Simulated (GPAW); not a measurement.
## Cost against accuracy in the optics of SnSe2

Aim: to see which settings the spectrum of SnSe2 depends on, and what each costs.

Program: GPAW 26.7.0. Level of theory: DFT, RPBE, plane-wave PAW (GPAW data sets), scalar-relativistic, RPA, optical limit. Results are calculated unless marked as measured.

## Step 1: The starting structure

The structure is trigonal, space group P-3m1 (No. 164). The conventional cell has a = 3.811 Å, b = 3.811 Å, c = 6.136 Å, α = 90.00°, β = 90.00°, γ = 120.00°. Sn has 6 Se at 2.68 Å nearest. Se has 3 Sn at 2.68 Å nearest. Farther neighbours and most contacts between anions are not listed.

## Step 2: Ground state

The self-consistent density comes first; it also tells whether there is a gap, which decides the occupations and the need for a Drude term.

This step: DFT, RPBE, plane-wave PAW (GPAW data sets), scalar-relativistic, ground state (GPAW 26.7.0).

Contents of gs.py:

```python
from ase import Atoms
from ase.dft.bandgap import bandgap
from gpaw import GPAW, PW, FermiDirac

atoms = Atoms(['Sn', 'Se', 'Se'],
              cell=[[3.81100000, 0.00000000, 0.00000000],
                    [-1.90550000, 3.30042281, 0.00000000],
                    [0.00000000, 0.00000000, 6.13600000]],
              scaled_positions=[[0.00000000, 0.00000000, 0.00000000],
                                [0.66666667, 0.33333333, 0.75100000],
                                [0.33333333, 0.66666667, 0.24900000]],
              pbc=[True, True, True])
atoms.calc = GPAW(mode=PW(450), xc='RPBE', kpts={'size': (7, 7, 4), 'gamma': True},
                  occupations=FermiDirac(0.05), maxiter=150, txt='gs.txt')
print('energy (eV)', atoms.get_potential_energy())
print('Fermi level (eV)', atoms.calc.get_fermi_level())
print('valence electrons', atoms.calc.get_number_of_electrons())
print('gap (eV)', bandgap(atoms.calc, output=None)[0])
print('direct gap (eV)', bandgap(atoms.calc, direct=True, output=None)[0])
atoms.calc.write('gs.gpw')
```

The run is started by

```sh
OMP_NUM_THREADS=1 python gs.py
```

Numbers of over 12 decimals in the logs are rounded to 6 here.

Log:

```text
__  _  _
 | _ |_)|_||  |
 |__||  | ||/\| - 26.7.0

Versions:
  Python: 3.12.14
  ASE:    3.29.0
  Numpy:  2.5.5
  Scipy:  1.18.1
  Libxc:  7.0.0

Input parameters:
  mode=PW(ecut=450.000000),
  kpts=MonkhorstPack(size=(7, 7, 4), gamma=True),
  maxiter=150,
  occupations=Occupations(name='fermi-dirac', width=0.05, fixmagmom=False),
  xc=XC(name='RPBE')

Diagonalizing LCAO Hamiltonian
Converting LCAO to pw mode

[...]
|         15 |         9.922 |     0.000 |
|         16 |         9.922 |     0.000 |

Gap: 0.895 eV
Transition (v -> c):
  (s=0, k=0, n=12, [0.00, 0.00, 0.00]) -> (s=0, k=49, n=13, [0.43, 0.00, -0.25])
Direct/indirect transitions are different
Direct gap: 1.235 eV
Transition at: (s=0, k=0, n=12, [0.00, 0.00, 0.00])

--- standard output ---
energy (eV) -10.858527
Fermi level (eV) 5.688053
valence electrons 26.0
gap (eV) 0.895306
direct gap (eV) 1.235279
[key lines of the parts left out:]
Converged in 9 steps
Free energy:     -10.858532
dipole moment: (-6.329926, -10.963754, -20.383327)  # |e|*Ang
```

Elapsed: 20 s, on 1 thread of Arm Neoverse V2, shared host; peak memory 0.18 GiB.

Numbers from this step:

```
energy                 : -10.86 eV
Fermi energy           : 5.688 eV
gap on the k-mesh      : 0.8953 eV
direct gap on the mesh : 1.235 eV
electrons              : 26
```

There is a gap, 0.90 eV on this mesh (points off the mesh can give less), so no carriers' term is needed.

## Step 3: Bands for the response

The response needs many more empty bands than the density does.

This step: DFT, RPBE, plane-wave PAW (GPAW data sets), scalar-relativistic, bands at fixed density (GPAW 26.7.0).

Contents of nscf.py:

```python
from ase.dft.bandgap import bandgap
from gpaw import GPAW, FermiDirac

calc = GPAW('gs.gpw').fixed_density(kpts={'size': (12, 12, 6), 'gamma': True}, nbands=57, convergence={'bands': 51},
                                    occupations=FermiDirac(0.001), txt='nscf.txt')
print('gap (eV)', bandgap(calc, output=None)[0])
print('direct gap (eV)', bandgap(calc, direct=True, output=None)[0])
print('top band over the Fermi level (eV)', min(calc.get_eigenvalues(kpt=k)[50] for k in range(len(calc.get_ibz_k_points()))) - calc.get_fermi_level())
calc.write('full.gpw', mode='all')
```

The run is started by

```sh
OMP_NUM_THREADS=1 python nscf.py
```

Log:

```text
Diagonalizing LCAO Hamiltonian
Converting LCAO to pw mode
convergence criteria:
- Maximum integral of absolute [eigenst]ate change: 4e-08 eV^2 / valence electron
maximum number of iterations: 150

SCF iterations
|iter     |      energy | eigst |  dens |
|iter:   1||             | +3.61 |       |
|iter:   2||             | +2.33 |       |
|iter:   3||             | +1.34 |       |
[...]
|iter:  12||             | -6.35 |       |
|iter:  13||             | -6.97 |       |
|iter:  14||             | -7.45c|       |
SCF steps: 14
  __  _  _
 | _ |_)|_||  |
 |__||  | ||/\| - 26.7.0

Versions:
  Python: 3.12.14
  ASE:    3.29.0
  Numpy:  2.5.5
  Scipy:  1.18.1
  Libxc:  7.0.0

Input parameters:
  mode=PW(ecut=450.000000),
  convergence={'bands': 51},
  gpts=array([20, 20, 32]),
  kpts=MonkhorstPack(size=(12, 12, 6), gamma=True),
  maxiter=150,
  nbands=57,
  occupations=Occupations(name='fermi-dirac', width=0.001, fixmagmom=False),
  parallel={},
  xc=XC(name='RPBE')

--- standard output ---
gap (eV) 0.812943
direct gap (eV) 1.235279
top band over the Fermi level (eV) 29.108090
```

Wall time 6.8 min (1 thread); peak memory 0.62 GiB.

This step gave:

| Item | Value |
| --- | --- |
| gap on the k-mesh | 0.8129 eV |

## Step 4: Dielectric function, RPA

Transitions between filled and empty bands, summed over the zone, give the optical response, so mesh, band count and broadening shape it.

The induced potential is part of this response.

This step: DFT, RPBE, plane-wave PAW (GPAW data sets), scalar-relativistic, RPA, optical limit (GPAW 26.7.0).

Contents of df.py:

```python
from gpaw.response.df import DielectricFunction

df = DielectricFunction('full.gpw', frequencies={'type': 'nonlinear', 'domega0': 0.03, 'omega2': 8},
                        ecut=80,
                        eta=0.1,
                        nbands=51,
                        txt='df.txt')
for direction in ['x', 'z']:
    df.get_dielectric_function(xc='RPA', direction=direction, filename=f'df_{direction}.csv')
```

The run is started by

```sh
OMP_NUM_THREADS=1 python df.py
```

Log:

```text
Using integrator: PointIntegrator
NonLinearFrequencyDescriptor(from 0.000 to 54.791 eV, 477 points)
Nonperiodic BCs:  [False False False]
Using integrator: PointIntegrator
NonLinearFrequencyDescriptor(from 0.000 to 54.791 eV, 477 points)
Nonperiodic BCs:  [False False False]

Calculating chi0 body with:
    Ground state adapter containing:
    Number of spins: 1
    Number of kpoints: 864
    Number of irreducible kpoints: 242
    Number of completely occupied states: 13
    Number of partially occupied states: 13

    Linear response parametrization:
    q_c: [0.0, 0.0, 0.0]
[...]
Calculating chi0 optical extensions with:
    Ground state adapter containing:
    Number of spins: 1
    Number of kpoints: 864
    Number of irreducible kpoints: 242
    Number of completely occupied states: 13
    Number of partially occupied states: 13

    Linear response parametrization:
    Number of frequency points: 477
    Planewave cutoff: 80.0
    Number of bands: 51
    Number of planewaves: 135
    Broadening (eta): 0.1
Integrating chi0 head and wings.

Symmetries of q_c:
    Direct symmetries (Uq -> q): 4
    Indirect symmetries (TUq -> q): 0
In total 4 allowed symmetries.

242 groups of equivalent kpoints. 71.990741% reduction.

Integral kind: spectral function wings
```

It took 60 s on 1 thread; peak memory 0.66 GiB.

Numbers from this step:

* electronic dielectric constant ε∞, mean over x, y and z (by symmetry where fewer were run): 9.101
* centre of weight of the strongest loss peak in the window: 17.54 eV

The Im ε has structure finer than the step of the table below, so its rows give means over 1 eV, whole bins alone (the curve runs from 0 to 29.1 eV). Peaks (eV: height): E ∥ x 3.6: 12.9, 4.3: 15.7, 5.0: 14.7; E ∥ z 1.8: 8.40, 2.1: 7.24, 5.5: 6.70, 9.6: 6.36.

Sum at mesh points, not converged in k; values under the direct gap are tails of Lorentzian lines. The Im ε by photon energy; means over each step:

| photon energy (eV) | E ∥ x | E ∥ z |
| --- | --- | --- |
| 1 | 0.470 | 0.840 |
| 2 | 3.95 | 6.57 |
| 3 | 6.62 | 2.50 |
| 4 | 12.4 | 1.65 |
| 5 | 12.3 | 4.39 |
| 6 | 8.30 | 5.32 |
| 7 | 5.27 | 4.48 |
| 8 | 2.95 | 3.43 |
| 9 | 3.27 | 5.24 |
| 10 | 2.11 | 5.36 |
| 11 | 1.55 | 3.96 |
| 12 | 1.12 | 2.47 |
| 13 | 0.911 | 1.39 |
| 14 | 0.826 | 0.966 |
| 15 | 0.705 | 0.778 |
| 16 | 0.515 | 0.601 |
| 17 | 0.379 | 0.478 |
| 18 | 0.325 | 0.383 |
| 19 | 0.332 | 0.292 |
| 20 | 0.297 | 0.254 |
| 21 | 0.285 | 0.219 |
| 22 | 0.232 | 0.192 |
| 23 | 0.216 | 0.183 |
| 24 | 0.190 | 0.196 |
| 25 | 0.211 | 0.238 |
| 26 | 0.257 | 0.289 |
| 27 | 0.304 | 0.317 |
| 28 | 0.256 | 0.283 |

## Step 5: Fewer bands

Against step 4, at the same geometry, the band count changes.

How many empty bands does the window need?

Changes to df.py since step 4:

```diff
@@ -5,5 +5,5 @@
                         eta=0.1,
-                        nbands=51,
+                        nbands=25,
                         txt='df.txt')
-for direction in ['x', 'z']:
+for direction in ['x']:
     df.get_dielectric_function(xc='RPA', direction=direction, filename=f'df_{direction}.csv')
```

The run is started by

```sh
OMP_NUM_THREADS=1 python df.py
```

Log:

```text
Using integrator: PointIntegrator
NonLinearFrequencyDescriptor(from 0.000 to 37.258 eV, 425 points)
Nonperiodic BCs:  [False False False]
Using integrator: PointIntegrator
NonLinearFrequencyDescriptor(from 0.000 to 37.258 eV, 425 points)
Nonperiodic BCs:  [False False False]

Calculating chi0 body with:
    Ground state adapter containing:
    Number of spins: 1
    Number of kpoints: 864
    Number of irreducible kpoints: 242
    Number of completely occupied states: 13
    Number of partially occupied states: 13

    Linear response parametrization:
    q_c: [0.0, 0.0, 0.0]
[...]
Calculating chi0 optical extensions with:
    Ground state adapter containing:
    Number of spins: 1
    Number of kpoints: 864
    Number of irreducible kpoints: 242
    Number of completely occupied states: 13
    Number of partially occupied states: 13

    Linear response parametrization:
    Number of frequency points: 425
    Planewave cutoff: 80.0
    Number of bands: 25
    Number of planewaves: 135
    Broadening (eta): 0.1
Integrating chi0 head and wings.

Symmetries of q_c:
    Direct symmetries (Uq -> q): 4
    Indirect symmetries (TUq -> q): 0
In total 4 allowed symmetries.

242 groups of equivalent kpoints. 71.990741% reduction.

Integral kind: spectral function wings
```

Wall time 29 s (1 thread); peak memory 0.61 GiB.

Numbers from this step:

```
electronic dielectric constant ε∞ along x : 9.736
```

The runs together. Table of Im ε by photon energy; read off at these points:

| photon energy (eV) | base run | fewer bands |
| --- | --- | --- |
| 0.0 | 0 | 0 |
| 1.0 | 0.253 | 0.251 |
| 2.0 | 4.64 | 4.62 |
| 3.0 | 5.70 | 5.59 |
| 3.6 | 12.5 | 12.2 |
| 4.0 | 10.4 | 10.2 |
| 4.3 | 15.6 | 15.4 |
| 5.0 | 14.5 | 14.2 |
| 6.0 | 9.05 | 8.85 |
| 7.0 | 5.33 | 5.58 |
| 8.0 | 2.75 | 2.79 |
| 9.0 | 3.06 | 3.08 |
| 10.0 | 2.17 | 2.27 |
| 11.0 | 1.44 | - |
| 12.0 | 1.07 | - |
| 13.0 | 0.843 | - |
| 14.0 | 0.777 | - |
| 15.0 | 0.724 | - |
| 16.0 | 0.497 | - |
| 17.0 | 0.385 | - |
| 18.0 | 0.325 | - |
| 19.0 | 0.346 | - |
| 20.0 | 0.296 | - |
| 21.0 | 0.294 | - |
| 22.0 | 0.229 | - |
| 23.0 | 0.221 | - |
| 24.0 | 0.184 | - |
| 25.0 | 0.207 | - |
| 26.0 | 0.263 | - |
| 27.0 | 0.314 | - |
| 28.0 | 0.255 | - |
| 29.0 | 0.150 | - |

ε∞ along x goes from 9.83 to 9.74, at about the same cost with the bands' step included (this step alone took 29 s, against 60 s). The two runs hold different numbers of directions, so their times don't compare closely.

## Step 6: Another setting tried

In this try the input is made faulty on purpose, to show what that does.

Changes to df.py since step 5:

```diff
@@ -5,3 +5,3 @@
                         eta=0.1,
-                        nbands=25,
+                        nbands=14,
                         txt='df.txt')
```

The run is started by

```sh
OMP_NUM_THREADS=1 python df.py
```

Log:

```text
Using integrator: PointIntegrator
NonLinearFrequencyDescriptor(from 0.000 to 24.042 eV, 358 points)
Nonperiodic BCs:  [False False False]
Using integrator: PointIntegrator
NonLinearFrequencyDescriptor(from 0.000 to 24.042 eV, 358 points)
Nonperiodic BCs:  [False False False]

Calculating chi0 body with:
    Ground state adapter containing:
    Number of spins: 1
    Number of kpoints: 864
    Number of irreducible kpoints: 242
    Number of completely occupied states: 13
    Number of partially occupied states: 13

    Linear response parametrization:
    q_c: [0.0, 0.0, 0.0]
    Number of frequency points: 358
    Planewave cutoff: 80.0
    Number of bands: 14
    Number of planewaves: 135
    Broadening (eta): 0.1

Integrating chi0 body.

Symmetries of q_c:
    Direct symmetries (Uq -> q): 4
    Indirect symmetries (TUq -> q): 0
In total 4 allowed symmetries.

242 groups of equivalent kpoints. 71.990741% reduction.

Integral kind: spectral function

Calculating chi0 optical extensions with:
    Ground state adapter containing:
    Number of spins: 1
    Number of kpoints: 864
    Number of irreducible kpoints: 242
    Number of completely occupied states: 13
    Number of partially occupied states: 13

    Linear response parametrization:
    Number of frequency points: 358
    Planewave cutoff: 80.0
    Number of bands: 14
    Number of planewaves: 135
    Broadening (eta): 0.1
Integrating chi0 head and wings.

Symmetries of q_c:
    Direct symmetries (Uq -> q): 4
    Indirect symmetries (TUq -> q): 0
In total 4 allowed symmetries.

242 groups of equivalent kpoints. 71.990741% reduction.

Integral kind: spectral function wings
```

Elapsed: 15 s, on 1 thread; peak memory 0.55 GiB.

The run finished. A setting was moved off its sound value on purpose, so it serves as a test and not as the result.

The fault put into the input: too few bands in the response.

The cure is to go back to the base run's input.

ε∞ along x goes from 9.83 to 5.89 and another loss peak is now the strongest, at 9.15 eV against 17.5 eV before, at about the same cost with the bands' step included (this step alone took 15 s, against 60 s).

The runs together. Im ε against photon energy; read off at these points:

| photon energy (eV) | sound run | this run |
| --- | --- | --- |
| 0.0 | 0 | 0 |
| 1.0 | 0.253 | 0.225 |
| 2.0 | 4.64 | 4.59 |
| 3.0 | 5.70 | 5.52 |
| 3.6 | 12.5 | 10.2 |
| 4.0 | 10.4 | 8.04 |
| 4.3 | 15.6 | 9.23 |
| 5.0 | 14.5 | 2.66 |
| 6.0 | 9.05 | 2.67 |
| 7.0 | 5.33 | 0.261 |
| 8.0 | 2.75 | 0.157 |
| 9.0 | 3.06 | 0.0507 |
| 10.0 | 2.17 | 0.0217 |
| 11.0 | 1.44 | 0.0147 |
| 12.0 | 1.07 | 0.0118 |
| 13.0 | 0.843 | 0.0306 |
| 14.0 | 0.777 | 0.109 |
| 15.0 | 0.724 | 0.0858 |
| 16.0 | 0.497 | 0.0653 |
| 17.0 | 0.385 | 0.00567 |
| 18.0 | 0.325 | 0.00340 |
| 19.0 | 0.346 | 0.00258 |
| 20.0 | 0.296 | 0.00211 |
| 21.0 | 0.294 | 0.00184 |
| 22.0 | 0.229 | 0.00230 |
| 23.0 | 0.221 | 0.0145 |
| 24.0 | 0.184 | 0.00357 |
| 25.0 | 0.207 | - |
| 26.0 | 0.263 | - |
| 27.0 | 0.314 | - |
| 28.0 | 0.255 | - |
| 29.0 | 0.150 | - |

## Step 7: Local-field cutoff, 15 eV

Local fields come from the short-wavelength part of the response; the cutoff sets how many plane waves describe it.

Contents of df.py:

```python
from gpaw.response.df import DielectricFunction

df = DielectricFunction('full.gpw', frequencies={'type': 'nonlinear', 'domega0': 0.03, 'omega2': 8},
                        ecut=15,
                        eta=0.1,
                        nbands=51,
                        txt='df.txt')
for direction in ['z']:
    df.get_dielectric_function(xc='RPA', direction=direction, filename=f'df_{direction}.csv')
```

The run is started by

```sh
OMP_NUM_THREADS=1 python df.py
```

Log:

```text
Using integrator: PointIntegrator
NonLinearFrequencyDescriptor(from 0.000 to 54.791 eV, 477 points)
Nonperiodic BCs:  [False False False]
Using integrator: PointIntegrator
NonLinearFrequencyDescriptor(from 0.000 to 54.791 eV, 477 points)
Nonperiodic BCs:  [False False False]

Calculating chi0 body with:
    Ground state adapter containing:
    Number of spins: 1
    Number of kpoints: 864
    Number of irreducible kpoints: 242
    Number of completely occupied states: 13
    Number of partially occupied states: 13

    Linear response parametrization:
    q_c: [0.0, 0.0, 0.0]
[...]
Calculating chi0 optical extensions with:
    Ground state adapter containing:
    Number of spins: 1
    Number of kpoints: 864
    Number of irreducible kpoints: 242
    Number of completely occupied states: 13
    Number of partially occupied states: 13

    Linear response parametrization:
    Number of frequency points: 477
    Planewave cutoff: 15.0
    Number of bands: 51
    Number of planewaves: 9
    Broadening (eta): 0.1
Integrating chi0 head and wings.

Symmetries of q_c:
    Direct symmetries (Uq -> q): 4
    Indirect symmetries (TUq -> q): 0
In total 4 allowed symmetries.

242 groups of equivalent kpoints. 71.990741% reduction.

Integral kind: spectral function wings
```

The job ended after 50 s (1 thread; peak memory 0.27 GiB).

Read-outs, printed or worked out from the files:

* centre of weight of the main loss peak, E along z: 18.72 eV
* electronic dielectric constant ε∞ along z: 8.299

The local-field cutoff is low, so local fields may not be converged.

(Continued in part 2 of 2.)

[Machine, clock and banner lines and Python warnings are left out of the logs.]

[Logs are printed without paths, hosts, clocks, repeated set-up lines and the standing remarks that a program may print on its own settings, such as how far it seeks lower states.]

[Hosts, paths, dates, database ids (printed as entryN), source tags and the programs' standing remarks are cut or masked in the printed files.]
